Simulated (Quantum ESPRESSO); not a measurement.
# SrCo2P2: parallel and opposed starts, part 2 of 2

Does SrCo2P2 prefer parallel or opposed moments, or none?

Quantum ESPRESSO 7.5; PBE; plane waves with GBRV 1.5 PBE potentials, no spin-orbit coupling.

So far, absolute magnetization (μB): step 2 (run 1 (ferro ++)) 0.836.

## (3) Run 2, typed as antiferro +−

pw.in reads:

```
&CONTROL
  calculation = 'scf'
  prefix = 'pwscf'
  outdir = './tmp'
  pseudo_dir = './pseudo'
  disk_io = 'nowf'
/
&SYSTEM
  ibrav = 0
  celldm(1) = 8
  nat = 5
  ntyp = 4
  ecutwfc = 40
  ecutrho = 280
  nbnd = 37
  occupations = 'smearing'
  smearing = 'fd'
  degauss = 0.00367493
  nspin = 2
  starting_magnetization(1) = 0
  starting_magnetization(2) = 0.1176
  starting_magnetization(3) = -0.1176
  starting_magnetization(4) = 0
/
&ELECTRONS
  conv_thr = 1d-08
  electron_maxstep = 150
  mixing_beta = 0.3
/
ATOMIC_SPECIES
Sr     87.6200 sr_pbe_v1.uspp.F.UPF
Co1    58.9332 co_pbe_v1.2.uspp.F.UPF
Co2    58.9332 co_pbe_v1.2.uspp.F.UPF
P      30.9738 p_pbe_v1.5.uspp.F.UPF
CELL_PARAMETERS alat
  -0.4481013073019    0.4481013073019    1.3712325191816
   0.4481013073019   -0.4481013073019    1.3712325191816
   0.4481013073019    0.4481013073019   -1.3712325191816
ATOMIC_POSITIONS crystal
Sr      0.0000000000    0.0000000000    0.0000000000
Co1     0.7500000000    0.2500000000    0.5000000000
Co2     0.2500000000    0.7500000000    0.5000000000
P       0.3525000000    0.3525000000    0.0000000000
P       0.6475000000    0.6475000000    0.0000000000
K_POINTS automatic
12 12 12 0 0 0
```

Command:

```
> OMP_NUM_THREADS=1 mpirun -n 4 pw.x -nk 4 -in pw.in > pw.out
```

Log:

```text
[banner, memory and clock lines left out]
Program PWSCF v.7.5 starts

     Message from routine setup:
     using ibrav=0 with symmetry is DISCOURAGED, use correct ibrav instead

     bravais-lattice index     =            0
     lattice parameter (alat)  =       8.0000  a.u.
     unit-cell volume          =     563.8888 (a.u.)^3
     number of atoms/cell      =            5
     number of atomic types    =            4
     number of electrons       =        54.00
     number of Kohn-Sham states=           37
     kinetic-energy cutoff     =      40.0000  Ry
     charge density cutoff     =     280.0000  Ry
     scf convergence threshold =      1.0E-08
     mixing beta               =       0.3000
     number of iterations used =            8  plain     mixing
     Exchange-correlation=  SLA  PW   PBX  PBC
                           (   1   4   3   4   0   0   0)

     celldm(1)=   8.000000  celldm(2)=   0.000000  celldm(3)=   0.000000
     celldm(4)=   0.000000  celldm(5)=   0.000000  celldm(6)=   0.000000

     crystal axes: (cart. coord. in units of alat)
               a(1) = (  -0.448101   0.448101   1.371233 )
               a(2) = (   0.448101  -0.448101   1.371233 )
               a(3) = (   0.448101   0.448101  -1.371233 )

     reciprocal axes: (cart. coord. in units 2 pi/alat)
               b(1) = ( -0.000000  1.115819  0.364635 )
               b(2) = (  1.115819 -0.000000  0.364635 )
               b(3) = (  1.115819  1.115819  0.000000 )

     PseudoPot. # 1 for Sr read from file:
     sr_pbe_v1.uspp.F.UPF
     Pseudo is Ultrasoft + core correction, Zval = 10.0

     PseudoPot. # 2 for Co read from file:
     co_pbe_v1.2.uspp.F.UPF
     Pseudo is Ultrasoft + core correction, Zval = 17.0

     PseudoPot. # 3 for Co read from file:
     co_pbe_v1.2.uspp.F.UPF
     Pseudo is Ultrasoft + core correction, Zval = 17.0

     PseudoPot. # 4 for P  read from file:
     p_pbe_v1.5.uspp.F.UPF
     Pseudo is Ultrasoft + core correction, Zval =  5.0

     atomic species   valence    mass     pseudopotential
     Sr               10.00    87.62000     Sr( 1.00)
     Co1              17.00    58.93320     Co( 1.00)
     Co2              17.00    58.93320     Co( 1.00)
     P                 5.00    30.97380     P ( 1.00)

     Starting magnetic structure
     atomic species   magnetization
     Sr              0.000
     Co1             0.118
     Co2            -0.118
     P               0.000

      8 Sym. Ops. (no inversion) found

   Cartesian axes

     site n.     atom                  positions (alat units)
         1        Sr     tau(   1) = (   0.0000000   0.0000000   0.0000000  )
         2        Co1    tau(   2) = (   0.0000000   0.4481013   0.6856163  )
         3        Co2    tau(   3) = (   0.4481013   0.0000000   0.6856163  )
         4        P      tau(   4) = (  -0.0000000   0.0000000   0.9667189  )
         5        P      tau(   5) = (  -0.0000000  -0.0000000   1.7757461  )

     number of k points=   163  Fermi-Dirac smearing, width (Ry)=  0.0037

     Number of k-points >= 100: set verbosity='high' to print them.

     Dense  grid:    44547 G-vectors     FFT dimensions: (  72,  72,  72)

     Smooth grid:    19313 G-vectors     FFT dimensions: (  50,  50,  50)

     Check: negative core charge=   -0.000019
     Generating pointlists ...
     new r_m :   0.3101 (alat units)  2.4810 (a.u.) for type    1
     new r_m :   0.2182 (alat units)  1.7456 (a.u.) for type    2
     new r_m :   0.2182 (alat units)  1.7456 (a.u.) for type    3
     new r_m :   0.2182 (alat units)  1.7456 (a.u.) for type    4

     Initial potential from superposition of free atoms

     starting charge      51.9660, renormalised to      54.0000

     negative rho (up, down):  3.305E-02 3.305E-02
     Starting wfcs are   47 randomized atomic wfcs

     Self-consistent Calculation

     iteration #  1     ecut=    40.00 Ry     beta= 0.30
     Davidson diagonalization with overlap
     ethr =  1.00E-02,  avg # of iterations =  3.5

     negative rho (up, down):  3.240E-02 3.240E-02

     total energy              =    -690.87671423 Ry
     estimated scf accuracy    <      20.82666311 Ry

     total magnetization       =    -0.00 Bohr mag/cell
     absolute magnetization    =     2.42 Bohr mag/cell

     iteration #  2     ecut=    40.00 Ry     beta= 0.30
     Davidson diagonalization with overlap
     ethr =  1.00E-02,  avg # of iterations =  3.0

     negative rho (up, down):  3.216E-02 3.216E-02

     total energy              =    -696.99148456 Ry
     estimated scf accuracy    <      29.83232667 Ry

     total magnetization       =     0.00 Bohr mag/cell
     absolute magnetization    =     0.21 Bohr mag/cell

     [... further iterations left out ...]

     iteration # 21     ecut=    40.00 Ry     beta= 0.30
     Davidson diagonalization with overlap
     ethr =  2.75E-10,  avg # of iterations =  2.5

     negative rho (up, down):  3.286E-02 3.286E-02

     total energy              =    -698.45832995 Ry
     estimated scf accuracy    <       0.00000001 Ry

     total magnetization       =     0.00 Bohr mag/cell
     absolute magnetization    =     0.00 Bohr mag/cell

     iteration # 22     ecut=    40.00 Ry     beta= 0.30
     Davidson diagonalization with overlap
     ethr =  2.69E-11,  avg # of iterations =  4.5

     negative rho (up, down):  3.286E-02 3.286E-02

     Magnetic moment per site  (integrated on atomic sphere of radius R)
     atom   1 (R=0.310)  charge=  8.1979  magn= -0.0000
     atom   2 (R=0.218)  charge= 15.1043  magn= -0.0002
     atom   3 (R=0.218)  charge= 15.1043  magn=  0.0001
     atom   4 (R=0.218)  charge=  2.5671  magn=  0.0000
     atom   5 (R=0.218)  charge=  2.5671  magn=  0.0000

     End of self-consistent calculation

     Number of k-points >= 100: set verbosity='high' to print the bands.

     the Fermi energy is    12.1274 ev

!    total energy              =    -698.45832998 Ry
     estimated scf accuracy    <          3.2E-09 Ry
     smearing contrib. (-TS)   =      -0.00329732 Ry
     internal energy E=F+TS    =    -698.45503266 Ry

     The total energy is F=E-TS. E is the sum of the following terms:
     one-electron contribution =    -571.15086960 Ry
     hartree contribution      =     310.21322526 Ry
     xc contribution           =     -95.69499680 Ry
     ewald contribution        =    -341.82239152 Ry

     total magnetization       =    -0.00 Bohr mag/cell
     absolute magnetization    =     0.00 Bohr mag/cell

     convergence has been achieved in  22 iterations
```

The job ended after 9.2 min (4 MPI ranks of Arm Neoverse V2, shared host; peak memory 1.2 GiB; 37 min of CPU time).

Spin moment in the atom's sphere by atom:

```
atom  spin moment in the atom's sphere (μB)
 Sr1                                 0.0000
 Co2                                -0.0002
 Co3                                 0.0001
  P4                                 0.0000
  P5                                 0.0000
```

This step gave:

* smearing term TS: 0.04486 eV
* magnetization: 0 μB
* absolute magnetization: 0 μB
* final state: non-magnetic

Valence density in the ac plane of the conventional cell at fractional y = 0.000, with atoms of Sr and Co and P within 0.2 Å of it. It is the smooth field of the valence electrons, not physical close to the nuclei.

Ten steps, logarithmic in the rise over the least value, from '0' (-1 e/Å³) to '9' (34 e/Å³), each cell a mean:
```
34432222222444
43322222222234
22222222222222
22222222222222
22222455432222
22224699853222
33333689753333
33333334333333
33332222223333
33322222222333
22222222222222
22222222222222
22222222222222
33222222222223
33332222222333
43332222223333
33333455433333
22234699853222
22223689753222
22222334322222
22222222222222
22222222222222
44322222222344
04432222223443
```
Columns run along a (3.8 Å), rows up along c (11.6 Å), edges of the conventional cell, whose origin can differ from the input's. Atoms in or near the plane, at fractional coordinates: Sr at (0.00, 0.00), Co at (0.50, 0.75), Co at (0.50, 0.25), P at (0.00, 0.35), P at (0.00, 0.65).

## (4) Run 3, typed as antiferro q=(0,1/2,0) +−+−

The cell is doubled to 10 atoms to hold this order. The wavevector q is in fractions of the reciprocal vectors of the crystal's primitive cell, as the cells of these inputs are built from it; moments change sign between cells as cos(2π q·R).

pw.in reads:

```
&CONTROL
  calculation = 'scf'
  prefix = 'pwscf'
  outdir = './tmp'
  pseudo_dir = './pseudo'
  disk_io = 'nowf'
/
&SYSTEM
  ibrav = 0
  celldm(1) = 8
  nat = 10
  ntyp = 4
  ecutwfc = 40
  ecutrho = 280
  nbnd = 69
  occupations = 'smearing'
  smearing = 'fd'
  degauss = 0.00367493
  nspin = 2
  starting_magnetization(1) = 0
  starting_magnetization(2) = 0.1176
  starting_magnetization(3) = -0.1176
  starting_magnetization(4) = 0
/
&ELECTRONS
  conv_thr = 2d-08
  electron_maxstep = 150
  mixing_beta = 0.3
/
ATOMIC_SPECIES
Sr     87.6200 sr_pbe_v1.uspp.F.UPF
Co1    58.9332 co_pbe_v1.2.uspp.F.UPF
Co2    58.9332 co_pbe_v1.2.uspp.F.UPF
P      30.9738 p_pbe_v1.5.uspp.F.UPF
CELL_PARAMETERS alat
  -0.4481013073019    0.4481013073019    1.3712325191816
   0.8962026146038   -0.8962026146038    2.7424650383631
   0.4481013073019    0.4481013073019   -1.3712325191816
ATOMIC_POSITIONS crystal
Sr      0.0000000000    0.0000000000    0.0000000000
Sr      0.0000000000    0.5000000000    0.0000000000
Co1     0.7500000000    0.1250000000    0.5000000000
Co2     0.7500000000    0.6250000000    0.5000000000
Co1     0.2500000000    0.3750000000    0.5000000000
Co2     0.2500000000    0.8750000000    0.5000000000
P       0.3525000000    0.1762500000    0.0000000000
P       0.3525000000    0.6762500000    0.0000000000
P       0.6475000000    0.3237500000    0.0000000000
P       0.6475000000    0.8237500000    0.0000000000
K_POINTS automatic
12 6 12 0 0 0
```

Log:

```text
     [... lines left out ...]
Program PWSCF v.7.5 starts
     [... lines left out ...]
     number of atoms/cell      =           10
     [... lines left out ...]
     number of electrons       =       108.00
     number of Kohn-Sham states=           69
     kinetic-energy cutoff     =      40.0000  Ry
     charge density cutoff     =     280.0000  Ry
     scf convergence threshold =      2.0E-08
     [... lines left out ...]
      4 Sym. Ops., with inversion, found ( 2 have fractional translation)
     [... lines left out ...]
     number of k points=   242  Fermi-Dirac smearing, width (Ry)=  0.0037
     [... lines left out ...]
     iteration # 20     ecut=    40.00 Ry     beta= 0.30
     [... lines left out ...]
[key lines of the parts left out:]
total energy              =   -1396.91665966 Ry
total magnetization       =    -0.01 Bohr mag/cell
```

It took 55 min on 4 MPI ranks; peak memory 3.7 GiB.

Residual by cycle:

cycle, log10 residual and a bar from the least value:
```
        1        2.8 ##############################
        3        1.9 ###########################
        4        2.1 ############################
        6        0.9 #######################
        8       -0.7 #################
        9       -0.4 ##################
       11       -1.4 ##############
       12       -2.0 ############
       14       -2.5 ##########
       16       -3.8 #####
       17       -3.9 ####
       19       -5.0
```

The run was cut off at its time limit.

After 19 cycles the residual stands at 9.1e-6.

## (5) Start 4: antiferro q=(1/2,1/2,1/2) +−−+

The cell is doubled to 10 atoms to hold this order.

pw.in reads:

```
&CONTROL
  calculation = 'scf'
  prefix = 'pwscf'
  outdir = './tmp'
  pseudo_dir = './pseudo'
  disk_io = 'nowf'
/
&SYSTEM
  ibrav = 0
  celldm(1) = 8
  nat = 10
  ntyp = 4
  ecutwfc = 40
  ecutrho = 280
  nbnd = 69
  occupations = 'smearing'
  smearing = 'fd'
  degauss = 0.00367493
  nspin = 2
  starting_magnetization(1) = 0
  starting_magnetization(2) = 0.1176
  starting_magnetization(3) = -0.1176
  starting_magnetization(4) = 0
/
&ELECTRONS
  conv_thr = 2d-08
  electron_maxstep = 150
  mixing_beta = 0.3
/
ATOMIC_SPECIES
Sr     87.6200 sr_pbe_v1.uspp.F.UPF
Co1    58.9332 co_pbe_v1.2.uspp.F.UPF
Co2    58.9332 co_pbe_v1.2.uspp.F.UPF
P      30.9738 p_pbe_v1.5.uspp.F.UPF
CELL_PARAMETERS alat
  -0.8962026146038    0.8962026146038    2.7424650383631
   0.0000000000000    0.0000000000000    2.7424650383631
   0.0000000000000    0.8962026146038    0.0000000000000
ATOMIC_POSITIONS crystal
Sr      0.0000000000    0.0000000000    0.0000000000
Sr      0.5000000000    0.0000000000    0.0000000000
Co1     0.0000000000    0.2500000000    0.5000000000
Co2     0.5000000000    0.2500000000    0.5000000000
Co2     0.5000000000    0.7500000000    0.5000000000
Co1     0.0000000000    0.7500000000    0.5000000000
P       0.0000000000    0.3525000000    0.0000000000
P       0.5000000000    0.3525000000    0.0000000000
P       0.0000000000    0.6475000000    0.0000000000
P       0.5000000000    0.6475000000    0.0000000000
K_POINTS automatic
6 12 12 0 0 0
```

Log:

```text
     [... lines left out ...]
Program PWSCF v.7.5 starts
     [... lines left out ...]
     number of atoms/cell      =           10
     [... lines left out ...]
     number of electrons       =       108.00
     number of Kohn-Sham states=           69
     kinetic-energy cutoff     =      40.0000  Ry
     charge density cutoff     =     280.0000  Ry
     scf convergence threshold =      2.0E-08
     [... lines left out ...]
     16 Sym. Ops., with inversion, found ( 8 have fractional translation)
     [... lines left out ...]
     number of k points=   100  Fermi-Dirac smearing, width (Ry)=  0.0037
     [... lines left out ...]
     iteration # 26     ecut=    40.00 Ry     beta= 0.30
     [... lines left out ...]
     Magnetic moment per site  (integrated on atomic sphere of radius R)
     atom   1 (R=0.310)  charge=  8.1978  magn= -0.0000
     atom   2 (R=0.310)  charge=  8.1978  magn= -0.0000
     atom   3 (R=0.218)  charge= 15.1045  magn= -0.0005
     atom   4 (R=0.218)  charge= 15.1045  magn= -0.0001
     atom   5 (R=0.218)  charge= 15.1045  magn= -0.0001
     atom   6 (R=0.218)  charge= 15.1045  magn= -0.0005
     atom   7 (R=0.218)  charge=  2.5668  magn=  0.0000
     atom   8 (R=0.218)  charge=  2.5668  magn=  0.0000
     atom   9 (R=0.218)  charge=  2.5668  magn=  0.0000
     atom  10 (R=0.218)  charge=  2.5668  magn=  0.0000
     [... lines left out ...]
     the Fermi energy is    12.1274 ev
!    total energy              =   -1396.91665991 Ry
     estimated scf accuracy    <          8.5E-09 Ry
     smearing contrib. (-TS)   =      -0.00659468 Ry
     [... lines left out ...]
     total magnetization       =    -0.00 Bohr mag/cell
     absolute magnetization    =     0.00 Bohr mag/cell
     convergence has been achieved in  26 iterations
```

Elapsed: 31 min, on 4 MPI ranks; peak memory 2.2 GiB; 2.1 h of CPU time.

This step gave:

```
smearing term TS       : 0.08973 eV
magnetization          : 0 μB
absolute magnetization : 0 μB
final state            : non-magnetic
largest moment         : 0 μB
```

## (6) Start 5: no spin polarisation

pw.in reads:

```
&CONTROL
  calculation = 'scf'
  prefix = 'pwscf'
  outdir = './tmp'
  pseudo_dir = './pseudo'
  disk_io = 'nowf'
/
&SYSTEM
  ibrav = 0
  celldm(1) = 8
  nat = 5
  ntyp = 3
  ecutwfc = 40
  ecutrho = 280
  nbnd = 37
  occupations = 'smearing'
  smearing = 'fd'
  degauss = 0.00367493
/
&ELECTRONS
  conv_thr = 1d-08
  electron_maxstep = 150
  mixing_beta = 0.3
/
ATOMIC_SPECIES
Sr     87.6200 sr_pbe_v1.uspp.F.UPF
Co     58.9332 co_pbe_v1.2.uspp.F.UPF
P      30.9738 p_pbe_v1.5.uspp.F.UPF
CELL_PARAMETERS alat
  -0.4481013073019    0.4481013073019    1.3712325191816
   0.4481013073019   -0.4481013073019    1.3712325191816
   0.4481013073019    0.4481013073019   -1.3712325191816
ATOMIC_POSITIONS crystal
Sr      0.0000000000    0.0000000000    0.0000000000
Co      0.7500000000    0.2500000000    0.5000000000
Co      0.2500000000    0.7500000000    0.5000000000
P       0.3525000000    0.3525000000    0.0000000000
P       0.6475000000    0.6475000000    0.0000000000
K_POINTS automatic
12 12 12 0 0 0
```

Log:

```text
     [... lines left out ...]
Program PWSCF v.7.5 starts
     [... lines left out ...]
     number of atoms/cell      =            5
     [... lines left out ...]
     number of electrons       =        54.00
     number of Kohn-Sham states=           37
     kinetic-energy cutoff     =      40.0000  Ry
     charge density cutoff     =     280.0000  Ry
     scf convergence threshold =      1.0E-08
     [... lines left out ...]
     16 Sym. Ops., with inversion, found
     [... lines left out ...]
     number of k points=   163  Fermi-Dirac smearing, width (Ry)=  0.0037
     [... lines left out ...]
     iteration # 18     ecut=    40.00 Ry     beta= 0.30
     [... lines left out ...]
     the Fermi energy is    12.1274 ev
!    total energy              =    -698.45833580 Ry
     estimated scf accuracy    <          3.6E-09 Ry
     smearing contrib. (-TS)   =      -0.00329740 Ry
     [... lines left out ...]
     convergence has been achieved in  18 iterations
```

Elapsed: 3.9 min, on 4 MPI ranks; peak memory 0.74 GiB.

Read from the output:

- smearing term TS: 0.04486 eV
- final state: non-magnetic (no spin polarisation)

## (7) The states side by side

An order is kept where moments of 0.15 μB or more survive with the typed signs; meshes match where a doubled cell samples the same k points as the first cell.

Orders:

```
                         start    final state  typed order kept  energy over the lowest (meV a seeded atom)  largest site moment (μB)  net moment (μB a cell of the first run)  mesh matched  CPU time (s)
                      ferro ++  ferromagnetic               yes                                           0                    0.3607                                    0.743           yes          2063
                  antiferro +-   non-magnetic                no                                       7.666                         0                                        0           yes          2209
antiferro q=(1/2,1/2,1/2) +--+   non-magnetic                no                                       7.666                   5.30e-4                                  6.12e-4           yes          7404
          no spin polarisation   non-magnetic                 -                                       7.626                         0                                        0           yes           940
```

## (8) Summary of results

```
lowest state found    : ferromagnetic (from ferro ++)
largest site moment   : 0.361 μB
state without moments : 7.63 meV a seeded atom higher
```

**Reading.** At this level spin polarisation gains little. 2 starts lost their moments. Only these 4 starts were compared; other wavevectors, canted and longer-period orders were not. 1 further start did not converge.

[Logs and program files are shortened in this print: banners, set-up blocks, solver, clock and traceback lines can be left out without a mark of their own.]

[Logs are printed without paths, hosts, clocks, repeated set-up lines and the standing remarks that a program may print on its own settings, such as how far it seeks lower states.]

[Hosts, paths, dates, database ids (printed as entryN), source tags and the programs' standing remarks are cut or masked in the printed files.]

[Where a cell is said to come from a database of computed structures, the database is the Materials Project.]
